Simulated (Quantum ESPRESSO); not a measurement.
# HfS2 (P-3m1): what a setting does to the phonons, part 5 of 8

Wanted: convergence of the phonon frequencies of HfS2 (P-3m1).

Quantum ESPRESSO 7.5; DFT LDA, scalar-relativistic, plane waves, PseudoDojo norm-conserving pseudopotentials.

So far. Step 20 (Linear response at Γ, cutoff 72 Ry): The highest optical mode without the LO-TO term lies at 334.8 cm⁻¹, +0.0 from the run before, and the lowest at 154.7 cm⁻¹. Step 21 (The series together: ecutwfc): The optical modes lie up to 4.9 cm⁻¹ from the reference run of the series, and 0.01 cm⁻¹ in the run next to it. These are the frequencies of ph.x before the sum rule. The relaxed cell has a = 3.549, c = 5.675 Å (conventional setting).

## (31) Zone-centre response, k mesh 8×8×4

It starts from a fresh copy of the ground state of step 30.

File ph.in:

```
phonons
&inputph
   prefix = 'x'
   outdir = './tmp'
   fildyn = 's.dyn'
   tr2_ph = 1.0d-18
   epsil = .true.
/
0.000000000000 0.000000000000 0.000000000000
```

Command:

```sh
> OMP_NUM_THREADS=1 mpirun -n 8 ph.x -nk 8 -in ph.in > ph.out
```

Log:

```text
[banners, grids, parts of the stress and lines that vanish by symmetry left out]
[banner, memory and clock lines left out]
Program PHONON v.7.5

[...]
Exchange-correlation= PW
                           (   1   4   0   0   0   0   0)
[...]
kinetic-energy cut-off    =      58.0000  Ry
     charge density cut-off    =     232.0000  Ry
     convergence threshold     =      1.0E-18
[...]
Exchange-correlation= PW
                           (   1   4   0   0   0   0   0)
[...]
q = (   0.0000000   0.0000000   0.0000000 )
     13 Sym.Ops. (with q -> -q+G )
     G cutoff =  264.3990  (  24915 G-vectors)     FFT grid: ( 36, 36, 54)
     number of k points=    35
[...]
Mode symmetry, D_3d (-3m)  point group:
[...]
Dielectric constant
[...]
End of electric fields calculation
          Dielectric constant in cartesian axis
          (      13.215910966       0.000000002       0.000000000 )
[...]
atom    2  S     Mean Z*:       -2.76841
[...]
atom    3  S     Mean Z*:       -2.76841
[...]
q = (    0.000000000   0.000000000   0.000000000 )
[...]
freq (    1) =       0.008482 [THz] =       0.282920 [cm-1]
     freq (    2) =       0.016320 [THz] =       0.544384 [cm-1]
     freq (    3) =       0.016320 [THz] =       0.544384 [cm-1]
     freq (    4) =       4.595588 [THz] =     153.292303 [cm-1]
     freq (    5) =       4.595588 [THz] =     153.292303 [cm-1]
     freq (    6) =       7.944358 [THz] =     264.995261 [cm-1]
     freq (    7) =       7.944358 [THz] =     264.995261 [cm-1]
     freq (    8) =       9.253095 [THz] =     308.650015 [cm-1]
     freq (    9) =      10.037450 [THz] =     334.813294 [cm-1]
[...]
Mode symmetry, D_3d (-3m)  point group:
     freq (   1-   1) =          0.3  [cm-1]   --> A_2u L_2'       I
     freq (   2-   3) =          0.5  [cm-1]   --> E_u  L_3'       I
     freq (   4-   5) =        153.3  [cm-1]   --> E_u  L_3'       I
     freq (   6-   7) =        265.0  [cm-1]   --> E_g  L_3        R
     freq (   8-   8) =        308.7  [cm-1]   --> A_2u L_2'       I
     freq (   9-   9) =        334.8  [cm-1]   --> A_1g L_1        R
```

The job ended after 2.7 min (8 MPI ranks of Arm Neoverse V2, shared host).

The highest optical mode without the LO-TO term lies at 334.8 cm⁻¹, +0.0 from the run before, and the lowest at 153.3 cm⁻¹.

## (32) Linear response at Γ, k mesh 9×9×4

It starts from a fresh copy of the ground state of step 4.

ph.in is that of step 31.

Log:

```text
[banners, grids, parts of the stress and lines that vanish by symmetry left out]
[banner, memory and clock lines left out]
Program PHONON v.7.5

[...]
Exchange-correlation= PW
                           (   1   4   0   0   0   0   0)
[...]
kinetic-energy cut-off    =      58.0000  Ry
     charge density cut-off    =     232.0000  Ry
     convergence threshold     =      1.0E-18
[...]
Exchange-correlation= PW
                           (   1   4   0   0   0   0   0)
[...]
q = (   0.0000000   0.0000000   0.0000000 )
     13 Sym.Ops. (with q -> -q+G )
     G cutoff =  264.3990  (  24915 G-vectors)     FFT grid: ( 36, 36, 54)
     number of k points=    43
[...]
Mode symmetry, D_3d (-3m)  point group:
[...]
Dielectric constant
[...]
End of electric fields calculation
          Dielectric constant in cartesian axis
          (      12.752952646       0.000000002       0.000000000 )
[...]
atom    2  S     Mean Z*:       -2.71750
[...]
atom    3  S     Mean Z*:       -2.71750
[...]
q = (    0.000000000   0.000000000   0.000000000 )
[...]
freq (    1) =      -0.013582 [THz] =      -0.453035 [cm-1]
     freq (    2) =       0.005852 [THz] =       0.195193 [cm-1]
     freq (    3) =       0.005852 [THz] =       0.195193 [cm-1]
     freq (    4) =       4.637062 [THz] =     154.675742 [cm-1]
     freq (    5) =       4.637062 [THz] =     154.675742 [cm-1]
     freq (    6) =       7.945652 [THz] =     265.038438 [cm-1]
     freq (    7) =       7.945652 [THz] =     265.038439 [cm-1]
     freq (    8) =       9.252194 [THz] =     308.619989 [cm-1]
     freq (    9) =      10.036736 [THz] =     334.789474 [cm-1]
[...]
Mode symmetry, D_3d (-3m)  point group:
     freq (   1-   1) =         -0.5  [cm-1]   --> A_2u L_2'       I
     freq (   2-   3) =          0.2  [cm-1]   --> E_u  L_3'       I
     freq (   4-   5) =        154.7  [cm-1]   --> E_u  L_3'       I
     freq (   6-   7) =        265.0  [cm-1]   --> E_g  L_3        R
     freq (   8-   8) =        308.6  [cm-1]   --> A_2u L_2'       I
     freq (   9-   9) =        334.8  [cm-1]   --> A_1g L_1        R
```

Wall time 3.1 min (8 MPI ranks).

The highest optical mode without the LO-TO term lies at 334.8 cm⁻¹, -0.0 from the run before, and the lowest at 154.7 cm⁻¹.

## (33) Ground state, k mesh 13×13×6

File scf.in:

```
&control
   calculation = 'scf'
   prefix = 'x'
   outdir = './tmp'
   pseudo_dir = './pseudo'
   tprnfor = .true.
   tstress = .true.
/
&system
   ibrav = 0
   nat = 3
   ntyp = 2
   ecutwfc = 58.0
   occupations = 'fixed'
   nbnd = 14
/
&electrons
   conv_thr = 1.0d-12
   mixing_beta = 0.7
   electron_maxstep = 100
/
ATOMIC_SPECIES
 Hf    178.4900  Hf.upf
 S      32.0600  S.upf
CELL_PARAMETERS angstrom
     3.549497893    0.000000000    0.000000000
    -1.774748947    3.073955346    0.000000000
     0.000000000    0.000000000    5.675294518
ATOMIC_POSITIONS crystal
 Hf     0.000000000   0.000000000   0.000000000
 S      0.666666667   0.333333333   0.745994870
 S      0.333333333   0.666666667   0.254005130
K_POINTS automatic
 13 13 6 0 0 0
```

Command:

```sh
> OMP_NUM_THREADS=1 mpirun -n 8 pw.x -nk 8 -in scf.in > scf.out
```

Log:

```text
[banners, grids, parts of the stress and lines that vanish by symmetry left out]
[banner, memory and clock lines left out]
Program PWSCF v.7.5

[...]
kinetic-energy cutoff     =      58.0000  Ry
     charge density cutoff     =     232.0000  Ry
     scf convergence threshold =      1.0E-12
[...]
Exchange-correlation= SLA  PW   NOGX NOGC
                           (   1   4   0   0   0   0   0)
[...]
12 Sym. Ops., with inversion, found
[...]
number of k points=   112
[...]
End of self-consistent calculation
[...]
highest occupied, lowest unoccupied level (ev):     8.2757    8.9117
!    total energy              =    -157.48303240 Ry
[...]
convergence has been achieved in  15 iterations
[...]
atom    1 type  1   force =    -0.00000000    0.00000000    0.00000000
     atom    2 type  2   force =    -0.00000000   -0.00000000   -0.00008416
     atom    3 type  2   force =     0.00000000   -0.00000000    0.00008416
     Total force =     0.000119     Total SCF correction =     0.000000
[...]
total   stress  (Ry/bohr**3)                   (kbar)     P=       -0.24
[...]
XML data file, charge density, pseudopotentials, collected wavefunctions
```

The job ended after 18 s (8 MPI ranks; 2.4 min of CPU time).

## (34) Zone-centre response, k mesh 13×13×6

It starts from a fresh copy of the ground state of step 33.

ph.in is that of step 32.

Command:

```sh
> OMP_NUM_THREADS=1 mpirun -n 8 ph.x -nk 8 -in ph.in > ph.out
```

Log:

```text
[banners, grids, parts of the stress and lines that vanish by symmetry left out]
[banner, memory and clock lines left out]
Program PHONON v.7.5

[...]
Exchange-correlation= PW
                           (   1   4   0   0   0   0   0)
[...]
kinetic-energy cut-off    =      58.0000  Ry
     charge density cut-off    =     232.0000  Ry
     convergence threshold     =      1.0E-18
[...]
Exchange-correlation= PW
                           (   1   4   0   0   0   0   0)
[...]
q = (   0.0000000   0.0000000   0.0000000 )
     13 Sym.Ops. (with q -> -q+G )
     G cutoff =  264.3990  (  24915 G-vectors)     FFT grid: ( 36, 36, 54)
     number of k points=   112
[...]
Mode symmetry, D_3d (-3m)  point group:
[...]
Dielectric constant
[...]
End of electric fields calculation
          Dielectric constant in cartesian axis
          (      12.082709285       0.000000002      -0.000000000 )
[...]
atom    2  S     Mean Z*:       -2.65466
[...]
atom    3  S     Mean Z*:       -2.65466
[...]
q = (    0.000000000   0.000000000   0.000000000 )
[...]
freq (    1) =       0.010078 [THz] =       0.336174 [cm-1]
     freq (    2) =       0.017490 [THz] =       0.583401 [cm-1]
     freq (    3) =       0.017490 [THz] =       0.583401 [cm-1]
     freq (    4) =       4.680177 [THz] =     156.113907 [cm-1]
     freq (    5) =       4.680177 [THz] =     156.113907 [cm-1]
     freq (    6) =       7.946270 [THz] =     265.059020 [cm-1]
     freq (    7) =       7.946270 [THz] =     265.059020 [cm-1]
     freq (    8) =       9.252488 [THz] =     308.629763 [cm-1]
     freq (    9) =      10.034214 [THz] =     334.705344 [cm-1]
[...]
Mode symmetry, D_3d (-3m)  point group:
     freq (   1-   1) =          0.3  [cm-1]   --> A_2u L_2'       I
     freq (   2-   3) =          0.6  [cm-1]   --> E_u  L_3'       I
     freq (   4-   5) =        156.1  [cm-1]   --> E_u  L_3'       I
     freq (   6-   7) =        265.1  [cm-1]   --> E_g  L_3        R
     freq (   8-   8) =        308.6  [cm-1]   --> A_2u L_2'       I
     freq (   9-   9) =        334.7  [cm-1]   --> A_1g L_1        R
```

Wall time 7.6 min (8 MPI ranks).

The highest optical mode without the LO-TO term lies at 334.7 cm⁻¹, -0.1 from the run before, and the lowest at 156.1 cm⁻¹.

## (35) The series together: k divisions

No sum rule. Series, by row:

| k divisions (longest) | mode 1 (cm⁻¹) | mode 2 (cm⁻¹) | mode 3 (cm⁻¹) | mode 4 (cm⁻¹) | mode 5 (cm⁻¹) | mode 6 (cm⁻¹) | mode 7 (cm⁻¹) | mode 8 (cm⁻¹) | mode 9 (cm⁻¹) | mean ε∞ | pressure (GPa) | CPU time (s) |
| --- | --- | --- | --- | --- | --- | --- | --- | --- | --- | --- | --- | --- |
| 2 | -285.7 | -285.7 | -0.1 | 0.18 | 0.18 | 275.1 | 275.1 | 299.3 | 334.8 | 38.25 | 2.84 | 105.6 |
| 3 | -66.29 | -66.29 | 0.22 | 0.46 | 0.46 | 267.4 | 267.4 | 294.5 | 330.9 | 18.67 | -0.3 | 186.7 |
| 4 | 0.72 | 0.83 | 0.83 | 89.09 | 89.09 | 264.7 | 264.7 | 306.6 | 336.2 | 16.09 | 0.6 | 311.9 |
| 6 | 0.66 | 0.81 | 0.81 | 144.7 | 144.7 | 264.7 | 264.7 | 308.7 | 334.8 | 12.34 | 0.11 | 805.2 |
| 8 | 0.28 | 0.54 | 0.54 | 153.3 | 153.3 | 265 | 265 | 308.6 | 334.8 | 11.07 | 0.01 | 1334 |
| 9 | -0.45 | 0.2 | 0.2 | 154.7 | 154.7 | 265 | 265 | 308.6 | 334.8 | 10.75 | -0.01 | 1564 |
| 13 | 0.34 | 0.58 | 0.58 | 156.1 | 156.1 | 265.1 | 265.1 | 308.6 | 334.7 | 10.29 | -0.02 | 3784 |

Shifts of the modes along the series. Table of frequency less that of the tightest run by k divisions:

| k divisions | optical mode 1 (cm⁻¹) | optical mode 3 (cm⁻¹) | optical mode 5 (cm⁻¹) | optical mode 6 (cm⁻¹) |
| --- | --- | --- | --- | --- |
| 2.00 | -442 | 10.1 | -9.29 | 0.11 |
| 3.00 | -222 | 2.29 | -14.1 | -3.82 |
| 4.00 | -67.0 | -0.37 | -2.05 | 1.51 |
| 6.00 | -11.4 | -0.34 | 0.03 | 0.09 |
| 8.00 | -2.82 | -0.06 | 0.02 | 0.1 |
| 9.00 | -1.43 | -0.02 | -0.01 | 0.08 |
| 13.00 | 0 | 0 | 0 | 0 |

The loosest runs are far off; in its optical modes the run next to the reference lies 1.43 cm⁻¹ from it.

## (36) Ground state, ecutrho 232 Ry

Changes to scf.in since step 33:

```diff
@@ -33,2 +33,2 @@
 K_POINTS automatic
- 13 13 6 0 0 0
+ 9 9 4 0 0 0
```

Command:

```sh
> OMP_NUM_THREADS=1 mpirun -n 8 pw.x -nk 8 -in scf.in > scf.out
```

Log:

```text
[banners, grids, parts of the stress and lines that vanish by symmetry left out]
[banner, memory and clock lines left out]
Program PWSCF v.7.5

[...]
kinetic-energy cutoff     =      58.0000  Ry
     charge density cutoff     =     232.0000  Ry
     scf convergence threshold =      1.0E-12
[...]
Exchange-correlation= SLA  PW   NOGX NOGC
                           (   1   4   0   0   0   0   0)
[...]
12 Sym. Ops., with inversion, found
[...]
number of k points=    43
[...]
End of self-consistent calculation
[...]
highest occupied, lowest unoccupied level (ev):     8.2765    8.9310
!    total energy              =    -157.48292663 Ry
[...]
convergence has been achieved in  15 iterations
[...]
atom    1 type  1   force =    -0.00000000    0.00000000    0.00000000
     atom    2 type  2   force =    -0.00000000   -0.00000000    0.00000613
     atom    3 type  2   force =     0.00000000    0.00000000   -0.00000613
     Total force =     0.000009     Total SCF correction =     0.000003
[...]
total   stress  (Ry/bohr**3)                   (kbar)     P=       -0.08
[...]
XML data file, charge density, pseudopotentials, collected wavefunctions
```

Elapsed: 8.4 s, on 8 MPI ranks.

## (37) Zone-centre response, ecutrho 232 Ry

The density cutoff sets the real-space grid. Four times the wave cutoff is exact for the density of norm-conserving files; finer grids help exchange and correlation, core corrections and augmentation charges.

It starts from a fresh copy of the ground state of step 36.

ph.in is that of step 34.

Command:

```sh
> OMP_NUM_THREADS=1 mpirun -n 8 ph.x -nk 8 -in ph.in > ph.out
```

Log:

```text
[banners, grids, parts of the stress and lines that vanish by symmetry left out]
[banner, memory and clock lines left out]
Program PHONON v.7.5

[...]
Exchange-correlation= PW
                           (   1   4   0   0   0   0   0)
[...]
kinetic-energy cut-off    =      58.0000  Ry
     charge density cut-off    =     232.0000  Ry
     convergence threshold     =      1.0E-18
[...]
Exchange-correlation= PW
                           (   1   4   0   0   0   0   0)
[...]
q = (   0.0000000   0.0000000   0.0000000 )
     13 Sym.Ops. (with q -> -q+G )
     G cutoff =  264.3990  (  24915 G-vectors)     FFT grid: ( 36, 36, 54)
     number of k points=    43
[...]
Mode symmetry, D_3d (-3m)  point group:
[...]
Dielectric constant
[...]
End of electric fields calculation
          Dielectric constant in cartesian axis
          (      12.752952646       0.000000002       0.000000000 )
          (       0.000000002      12.752952647       0.000000000 )
          (       0.000000000       0.000000000       6.742802205 )
          Effective charges (d Force / dE) in cartesian axis without acoustic sum rule applied (asr)
           atom    1  Hf    Mean Z*:        5.41178
      Ex  (        7.04200       -0.00000        0.00000 )
      Ey  (       -0.00000        7.04200       -0.00000 )
      Ez  (       -0.00000       -0.00000        2.15132 )
           atom    2  S     Mean Z*:       -2.74071
      Ex  (       -3.57070       -0.00000        0.00000 )
      Ey  (       -0.00000       -3.57070        0.00000 )
      Ez  (        0.00000        0.00000       -1.08074 )
           atom    3  S     Mean Z*:       -2.74071
      Ex  (       -3.57070       -0.00000        0.00000 )
      Ey  (       -0.00000       -3.57070        0.00000 )
      Ez  (        0.00000        0.00000       -1.08074 )
          Effective charges Sum: Mean:       -0.06965
[...]
Effective charges (d Force / dE) in cartesian axis with asr applied:
           atom    1  Hf    Mean Z*:        5.43499
[...]
atom    2  S     Mean Z*:       -2.71750
[...]
atom    3  S     Mean Z*:       -2.71750
[...]
Representation #   1 mode #   1
[...]
End of self-consistent calculation
     Convergence has been achieved
     Representation #   2 modes #   2   3
[...]
End of self-consistent calculation
     Convergence has been achieved
     Representation #   3 mode #   4

     Self-consistent Calculation
```

The job ended after 1.7 min (8 MPI ranks).

The run was cut off at its time limit.

## (38) Ground state, ecutrho 348 Ry

Changes to scf.in since step 36:

```diff
@@ -13,2 +13,3 @@
    ecutwfc = 58.0
+   ecutrho = 348.0
    occupations = 'fixed'
```

Command:

```sh
> OMP_NUM_THREADS=1 mpirun -n 8 pw.x -nk 8 -in scf.in > scf.out
```

Log:

```text
[banners, grids, parts of the stress and lines that vanish by symmetry left out]
[banner, memory and clock lines left out]
Program PWSCF v.7.5

[...]
kinetic-energy cutoff     =      58.0000  Ry
     charge density cutoff     =     348.0000  Ry
     scf convergence threshold =      1.0E-12
[...]
Exchange-correlation= SLA  PW   NOGX NOGC
                           (   1   4   0   0   0   0   0)
[...]
12 Sym. Ops., with inversion, found
[...]
number of k points=    43
[...]
End of self-consistent calculation
[...]
highest occupied, lowest unoccupied level (ev):     8.2765    8.9310
!    total energy              =    -157.48292660 Ry
[...]
convergence has been achieved in  14 iterations
[...]
atom    1 type  1   force =    -0.00000000    0.00000000    0.00000000
     atom    2 type  2   force =    -0.00000000    0.00000000    0.00000640
     atom    3 type  2   force =     0.00000000    0.00000000   -0.00000640
     Total force =     0.000009     Total SCF correction =     0.000002
[...]
total   stress  (Ry/bohr**3)                   (kbar)     P=       -0.08
[...]
XML data file, charge density, pseudopotentials, collected wavefunctions
```

It took 8 s on 8 MPI ranks; 62 s of CPU time.

## (39) Zone-centre response, ecutrho 348 Ry

It starts from a fresh copy of the ground state of step 38.

ph.in is that of step 37.

Command:

```sh
> OMP_NUM_THREADS=1 mpirun -n 8 ph.x -nk 8 -in ph.in > ph.out
```

Log:

```text
[banners, grids, parts of the stress and lines that vanish by symmetry left out]
[banner, memory and clock lines left out]
Program PHONON v.7.5

[...]
Exchange-correlation= PW
                           (   1   4   0   0   0   0   0)
[...]
kinetic-energy cut-off    =      58.0000  Ry
     charge density cut-off    =     348.0000  Ry
     convergence threshold     =      1.0E-18
[...]
Exchange-correlation= PW
                           (   1   4   0   0   0   0   0)
[...]
q = (   0.0000000   0.0000000   0.0000000 )
     13 Sym.Ops. (with q -> -q+G )
     G cutoff =  396.5985  (  45795 G-vectors)     FFT grid: ( 40, 40, 64)
     G cutoff =  264.3990  (  24915 G-vectors)  smooth grid: ( 36, 36, 54)
     number of k points=    43
[...]
Mode symmetry, D_3d (-3m)  point group:
[...]
Dielectric constant
[...]
End of electric fields calculation
          Dielectric constant in cartesian axis
          (      12.752897566       0.000000002       0.000000000 )
          (       0.000000002      12.752897566      -0.000000000 )
          (       0.000000000       0.000000000       6.742791813 )
          Effective charges (d Force / dE) in cartesian axis without acoustic sum rule applied (asr)
           atom    1  Hf    Mean Z*:        5.41177
      Ex  (        7.04199       -0.00000        0.00000 )
      Ey  (       -0.00000        7.04199        0.00000 )
      Ez  (        0.00000        0.00000        2.15132 )
           atom    2  S     Mean Z*:       -2.74070
      Ex  (       -3.57068       -0.00000        0.00000 )
      Ey  (       -0.00000       -3.57068       -0.00000 )
      Ez  (        0.00000       -0.00000       -1.08074 )
           atom    3  S     Mean Z*:       -2.74070
      Ex  (       -3.57068       -0.00000        0.00000 )
      Ey  (       -0.00000       -3.57068        0.00000 )
      Ez  (        0.00000        0.00000       -1.08074 )
          Effective charges Sum: Mean:       -0.06964
[...]
Effective charges (d Force / dE) in cartesian axis with asr applied:
           atom    1  Hf    Mean Z*:        5.43498
[...]
atom    2  S     Mean Z*:       -2.71749
[...]
atom    3  S     Mean Z*:       -2.71749
[...]
Representation #   1 mode #   1
[...]
End of self-consistent calculation
     Convergence has been achieved
     Representation #   2 modes #   2   3
[...]
End of self-consistent calculation
     Convergence has been achieved
     Representation #   3 mode #   4
[...]
[... iterations left out ...]
      iter #  10   av.it.:  15.0
      thresh= 5.109E-10 alpha_mix =  0.700 |ddv_scf|^2 =  1.258E-18
```

Elapsed: 2 min, on 8 MPI ranks.

The run was cut off at its time limit.

## (40) Self-consistent run for the response, ecutrho 464 Ry

Changes to scf.in since step 38:

```diff
@@ -13,3 +13,3 @@
    ecutwfc = 58.0
-   ecutrho = 348.0
+   ecutrho = 464.0
    occupations = 'fixed'
```

Command:

```sh
> OMP_NUM_THREADS=1 mpirun -n 8 pw.x -nk 8 -in scf.in > scf.out
```

Log:

```text
[banners, grids, parts of the stress and lines that vanish by symmetry left out]
[banner, memory and clock lines left out]
Program PWSCF v.7.5

[...]
kinetic-energy cutoff     =      58.0000  Ry
     charge density cutoff     =     464.0000  Ry
     scf convergence threshold =      1.0E-12
[...]
Exchange-correlation= SLA  PW   NOGX NOGC
                           (   1   4   0   0   0   0   0)
[...]
12 Sym. Ops., with inversion, found
[...]
number of k points=    43
[...]
End of self-consistent calculation
[...]
highest occupied, lowest unoccupied level (ev):     8.2765    8.9310
!    total energy              =    -157.48292660 Ry
[...]
convergence has been achieved in  14 iterations
[...]
atom    1 type  1   force =    -0.00000000    0.00000000    0.00000000
     atom    2 type  2   force =    -0.00000000   -0.00000000    0.00000640
     atom    3 type  2   force =    -0.00000000   -0.00000000   -0.00000640
     Total force =     0.000009     Total SCF correction =     0.000002
[...]
total   stress  (Ry/bohr**3)                   (kbar)     P=       -0.08
[...]
XML data file, charge density, pseudopotentials, collected wavefunctions
```

Run time: 8.1 s. Hardware: 8 MPI ranks; 63 s of CPU time.

[end of part 5 of 8]

[Host names and launcher messages were left out of these logs when they were recorded.]

[Logs are printed without paths, hosts, clocks, repeated set-up lines and the standing remarks that a program may print on its own settings, such as how far it seeks lower states.]

[Hosts, paths, dates, database ids (printed as entryN), source tags and the programs' standing remarks are cut or masked in the printed files.]
